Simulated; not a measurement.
# Charge state 0 of Mg_Al in AlP (F-43m), part 3 of 3

Wanted: the geometry of Mg_Al at charge 0 in AlP (F-43m), and the states that it brings. We take a cell of 64 host atoms with 1 Al taken out and 1 Mg put in.

Plane-wave PAW DFT, LDA; relaxation and single points of a defect supercell.

So far: The starting structure; Relaxation, LDA; Single point on the relaxed structure.

**4. A variation**

Level of this step: plane-wave PAW DFT, LDA; relaxation of a defect supercell at fixed charge, one choice changed.

The first relaxation is repeated from another random start, with a change in its input.

Input file q0_M1.try0/input.yaml:

```yaml
crystal:
  lattice:
    - [5.43381788, 0.0, 0.0]
    - [0.0, 0.0, -5.43381788]
    - [0.0, 5.43381788, 0.0]
  atoms:
    - { symbol: Al, position: [0.0, 0.0, 0.0] }
    - { symbol: Al, position: [0.0, 0.5, 0.5] }
    - { symbol: Al, position: [0.5, 0.0, 0.5] }
    - { symbol: Al, position: [0.5, 0.5, 0.0] }
    - { symbol: P, position: [0.25, 0.25, 0.75] }
    - { symbol: P, position: [0.25, 0.75, 0.25] }
    - { symbol: P, position: [0.75, 0.25, 0.25] }
    - { symbol: P, position: [0.75, 0.75, 0.75] }
  supercell: [2, 2, 2]
  defects: [{ substitution: { at: 56, symbol: Mg } }]
basis:
  ecutwfc: 420
  xc_grid: 2
hamiltonian:
  xc: lda
kpoints:
  mp_grid: { grid: [1, 1, 1] }
magnetization:
  spin_polarized: true
  initial_magnetization: 1
scf:
  occupations: { method: fermi_dirac, width: 0.01 }
  max_iter: 80
output:
  forces: true
  charged_corrections:
    epsilon: 8.31
    static_epsilon: 10.54
    defect_position: [0.5, 0.5, 0.5]
relax:
  f_tol: 0.01
  max_steps: 40
  random_displacement: { amplitude: 0.05, seed: 899 }
```

Command:

```bash
> dft run input.yaml --threads 4 --pin off --max-ram 9420MiB --backend cpu --events-out ev --progress --plain --runs-dir out
```

Numbers of over 12 decimals in the logs are rounded to 6 here.

The log of the run:

```text
[...]
Crystal: 64 atoms, lattice volume = 1283.528 Å³
Basis set: ecut = 420 eV, 25173 PW (Γ), exchange–correlation on 150×150×150 points (8 copies of the dense FFT grid, shifted against one another)
Bands: 196, of which v1, the nominal top of the filled ones, is band 132 counted from 1 (131 counted from 0)
Symmetry: 1 space group operations
k-points: 1
[...]
Starting moments: Σ|m| = 1 μB on 64 of 64 sites
[...]
SCF iter   1: F=—  HF=-41080.549468 eV  |F-HF|=—  |Δ(HF+E_count)|=         —  Δρ=2.49e-2 (↑2.49e-2 ↓2.44e-2)  dr2=4.88e1  dr2_m=5.52e-3  M=1.000 μB ∫|m|=1.002 μB  β_m=1.00  ethr=3.10e-3  ⟨swp⟩=8.0  Hψ=2152  notcnv=0  defer=88
[...]
SCF iter  11: F=—  HF=-41063.957560 eV  |F-HF|=—  |Δ(HF+E_count)|=   2.25e-4  Δρ=1.76e-4 (↑1.38e-4 ↓1.76e-4)  dr2=6.43e-5  dr2_m=2.86e-4  M=0.854 μB ∫|m|=0.881 μB  β_m=0.30  ethr=6.30e-9  ⟨swp⟩=3.0  Hψ=608  notcnv=0  defer=116
[...]
spin-set hold released at iteration 11 (site moments contracting): the magnetisation degrees of freedom join the quasi-Newton model from the next iteration; the mixer history was flushed
SCF iter  12: F=—  HF=-41063.957734 eV  |F-HF|=—  |Δ(HF+E_count)|=   1.74e-4  Δρ=1.55e-4 (↑1.17e-4 ↓1.55e-4)  dr2=5.81e-5  dr2_m=2.14e-4  M=0.868 μB ∫|m|=0.895 μB  β_m=0.34  ethr=6.30e-9  ⟨swp⟩=2.5  Hψ=537  notcnv=0  defer=116
[...]
SCF iter  17: F=-41063.958134 eV  HF=-41063.958134 eV  |F-HF|=1.09e-8  |Δ(HF+E_count)|=   1.77e-8  Δρ=8.09e-7 (↑3.16e-7 ↓8.09e-7)  dr2=1.97e-8  dr2_m=2.73e-9  M=0.912 μB ∫|m|=0.945 μB  ethr=6.72e-11  ⟨swp⟩=2.5  Hψ=762  notcnv=0
SCF 1 converged in 17 iterations: F = -41063.958134 eV  dr2 = 1.97e-8
[...]
relax step   1: F+E_penalty+E_count = -41063.95813364 eV  Δ(F+E_penalty+E_count) = +0.000e0 eV  max|allowed force component| = 1.370e0 eV/Å  Δτ_max = 0.0000 Å  (17 SCF iters, dr2 threshold 2.50e-6 eV, accepted)
[...]
relax step   2: F+E_penalty+E_count = -41065.14479378 eV  Δ(F+E_penalty+E_count) = -1.187e0 eV  max|allowed force component| = 4.561e-1 eV/Å  Δτ_max = 0.1132 Å  (8 SCF iters, dr2 threshold 1.00e-4 eV, accepted)
[...]
relax step   5: F+E_penalty+E_count = -41065.31253259 eV  Δ(F+E_penalty+E_count) = -8.327e-4 eV  max|allowed force component| = 1.216e-2 eV/Å  Δτ_max = 0.0079 Å  (7 SCF iters, accepted)
[...]
relax step   6: F+E_penalty+E_count = -41065.31262299 eV  Δ(F+E_penalty+E_count) = -9.040e-5 eV  max|allowed force component| = 3.407e-3 eV/Å  Δτ_max = 0.0046 Å  (7 SCF iters, accepted)
NSCF: frozen V_eff on 1 k-points
[...]
SCF converged after 7 iterations
Magnetization: 0.7954 μB (131.8977 up, 131.1023 down)
Absolute magnetization: 0.8114 μB (∫|ρ↑−ρ↓|, with the PAW one-centre terms)
[...]
Per-site moments (μB) at R_I (Å): [(0.00107947, 0.970589), (0.000969687, 0.969737), (0.000974511, 0.969839), [... 61 left out ...]
Free energy (F): -41065.312623 eV
[...]
Internal energy: -41065.289874 eV  (E = F + TS)
E sigma→0 (E₀):  -41065.301248 eV
Entropy (-TS):   -0.022749 eV (-0.355 meV/atom)
Fermi energy:    5.126468 eV
[...]
--- Forces (eV/Å), atoms counted from 1 ---
  atom   1  Al     0.00111411    -0.00099689    -0.00032976
  atom   2  Al     0.00216039    -0.00069704     0.00004227
  [... 5 atoms left out ...]
  atom   8  P      0.00018686     0.00085643    -0.00007643
  [... 3 atoms left out ...]
  atom  12  Al     0.00081692    -0.00158912     0.00038162
  [... 6 atoms left out ...]
  atom  19  Al     0.00068870    -0.00032172     0.00102797
  [... 7 atoms left out ...]
  atom  27  Al    -0.00048751     0.00025608    -0.00045068
  [... 3 atoms left out ...]
  atom  31  P     -0.00038109     0.00101832    -0.00027518
  [... 10 atoms left out ...]
  atom  42  Al    -0.00018496    -0.00056790     0.00088926
  [... 1 atom left out ...]
  atom  44  Al    -0.00008717    -0.00030190     0.00060426
  [... 1 atom left out ...]
  atom  46  P     -0.00037727     0.00054094     0.00014672
  [... 6 atoms left out ...]
  atom  53  P      0.00023306     0.00053611    -0.00017648
  [... 3 atoms left out ...]
  atom  57  Mg    -0.00011424    -0.00102291     0.00037645
[...]
max |Σ_I F_I| component: 3.90e-5 eV/Å
--- Band table (eV) ---
[...]
--- The result so far, ahead of a search for a lower minimum behind the relaxation; the run's own can be another ---
--- Relaxed structure (6 steps of the walk, 6 accepted, 0 SCFs on fresh bases) ---
  F+E_penalty+E_count = -41065.31262299 eV   max|allowed force component| = 3.407e-3 eV/Å
  atoms:
    - { symbol: Al, position: [9.36773223245321e-5, -0.000415, -0.000282] }
    - { symbol: Al, position: [-0.000125, 0.249782, 0.249903] }
[...]
- { symbol: P, position: [0.369001, 0.368475, 0.368543] }
[...]
- { symbol: Al, position: [0.249367, 0.248872, 0.498462] }
[...]
- { symbol: Al, position: [0.249337, 0.498332, 0.248981] }
[...]
- { symbol: Al, position: [0.249394, 0.500919, 0.750433] }
[...]
- { symbol: P, position: [0.369072, 0.630650, 0.630716] }
    [... 10 atoms left out ...]
    - { symbol: Al, position: [0.501404, 0.248889, 0.750451] }
    [... 1 atom left out ...]
    - { symbol: Al, position: [0.750860, 0.248847, 0.501022] }
    [... 1 atom left out ...]
    - { symbol: P, position: [0.631225, 0.368504, 0.630756] }
    [... 6 atoms left out ...]
    - { symbol: P, position: [0.631268, 0.630731, 0.368524] }
    [... 3 atoms left out ...]
    - { symbol: Mg, position: [0.500128, 0.499591, 0.499690] }
    [... 71 atoms left out ...]
```

Run time: 2 min. Hardware: 4 threads of Arm Neoverse V2, shared host; peak memory 1.6 GiB; 7.9 min of CPU time.

The change under test: free moment. Keys that steer the run, such as step limits, occupations and the start, can differ too, as the input shows.

Relaxation path:

```csv
step,energy less that of the first step (eV),largest force component (eV/Å)
1,0.0000,1.3700
2,-1.1867,0.4561
3,-1.3498,0.0871
4,-1.3536,0.0265
5,-1.3544,0.0122
6,-1.3545,0.0034
```

The atoms that moved most (Å, from the sites as typed, ahead of the random displacement, the mean shift of all atoms taken out):

```csv
atom,dx,dy,dz,length
P53,0.067,-0.067,-0.067,0.116
P8,-0.066,-0.067,0.067,0.115
P46,0.066,0.066,0.066,0.115
P31,-0.066,0.065,-0.066,0.114
Al28,-0.008,0.015,-0.008,0.019
Al58,-0.015,0.008,-0.008,0.018
Al44,0.008,0.014,0.008,0.018
Al59,0.008,0.008,0.014,0.018
```

With the change (free moment) the relaxation ends 0.001 eV below the first, level with it.

The relaxation ends 21 meV an atom lower than the displaced start, with a largest force component of 0.0034 eV/Å.

**5. Summary of results**

```
charge                                                                 : 0
total moment                                                           : 1.00 μB, locked in the input
energy gained in the first finished relaxation of this state as set up : 1.33 eV, from the randomly displaced start
largest displacement from the ideal sites                              : 0.12 Å
neighbours of Mg57                                                     : P 2.47, P 2.47, P 2.47, P 2.47, Al 3.85, Al 3.85, Al 3.85, Al 3.85, Al 3.85, Al 3.85, Al 3.85, Al 3.85, Al 3.85, Al 3.85 Å
move of Mg57 off its site                                              : 0.00 Å
states at the filling edge                                             : filled in part
```

What this shows: At charge 0 the cell relaxes by 1.33 eV from its start (a figure that depends in part on that start) in its first finished relaxation; after the last one (LDA) atoms stand up to 0.12 Å from the ideal sites. place-levels (LDA) holds charge 0 at 1 μB. The energy fell by 1.327 eV from the randomly displaced start; against the sites as typed, P8 ends farthest off, by 0.12 Å, once the mean shift is taken out. Under LDA at a 2×2×2 shifted mesh, some levels at the filling edge are filled in part, under a smearing of 0.01 eV. Under LDA the spin or a carrier reads as spread out; as far as it is, those hyperfine couplings shrink as the cell grows and aren't those of a centre alone. With the change (free moment) the relaxation ends 0.001 eV below the first, level with it. Limits: LDA makes the gap too small and tends to spread out bound carriers.

[Logs are printed without paths, hosts, clocks, repeated set-up lines and the standing remarks that a program may print on its own settings, such as how far it seeks lower states.]

[Hosts, paths, dates, database ids (printed as entryN), source tags and the programs' standing remarks are cut or masked in the printed files.]

[A defect's name tells the site on which it was built; relaxed atoms can leave that site.]

[For some hosts the program warned that the k-mesh of the response run may be too coarse for force constants and the static dielectric constant; such warnings are not shown here.]
